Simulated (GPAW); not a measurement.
An input for GPAW 26.7.0 (TlBr (Fm-3m)):

```python
import json
import numpy as np
from gpaw.mpi import world
from gpaw.response.g0w0 import G0W0

gw = G0W0('full.gpw',
    filename='gw',
    kpts=[0, 7],
    bands=(8, 12),
    ecut=160.0,
    integrate_gamma='WS',
    ppa=True,
    ecut_extrapolation=True)
gw.calculate()
res = {mode: {k: v for k, v in r.items() if k != 'sigma_eskwn'}
       for mode, r in gw.all_results.items()}

if world.rank == 0:
    with open('result.json', 'w') as f:
        json.dump(res, f, default=lambda x: x.tolist())
```

```sh
mpirun -n 4 gpaw python run.py
```

The stored states that it reads are on a 4×4×4 mesh. Symmetry: Fm-3m, No. 225, cubic system. The conventional cell has a = 6.684 Å, b = 6.684 Å, c = 6.684 Å, α = 90.00°, β = 90.00°, γ = 90.00°. Nearest to Tl lie 6 Br at 3.34 Å. Nearest to Br lie 6 Tl at 3.34 Å. Farther neighbours and most contacts between anions are not listed.

Q: Estimate wall time and host memory on 4 MPI ranks of Arm Neoverse V1, shared host.

It took 6 min; on shared hardware allow 3 min to 12 min. Peak host memory was 1.6 GiB.

The screening grows as filled bands × empty bands × pairs of k points, times the square of the screening basis for the matrix.

[Paths, hosts, dates, memory and timing lines, banners, echoed tables and standing remarks are left out of the program output.]

[Logs are printed without paths, hosts, clocks, repeated set-up lines and the standing remarks that a program may print on its own settings, such as how far it seeks lower states.]

[Runs of the session that timed out or met a known fault of the program may be left out.]

[Hosts, paths, dates, database ids (printed as entryN), source tags and the programs' standing remarks are cut or masked in the printed files.]
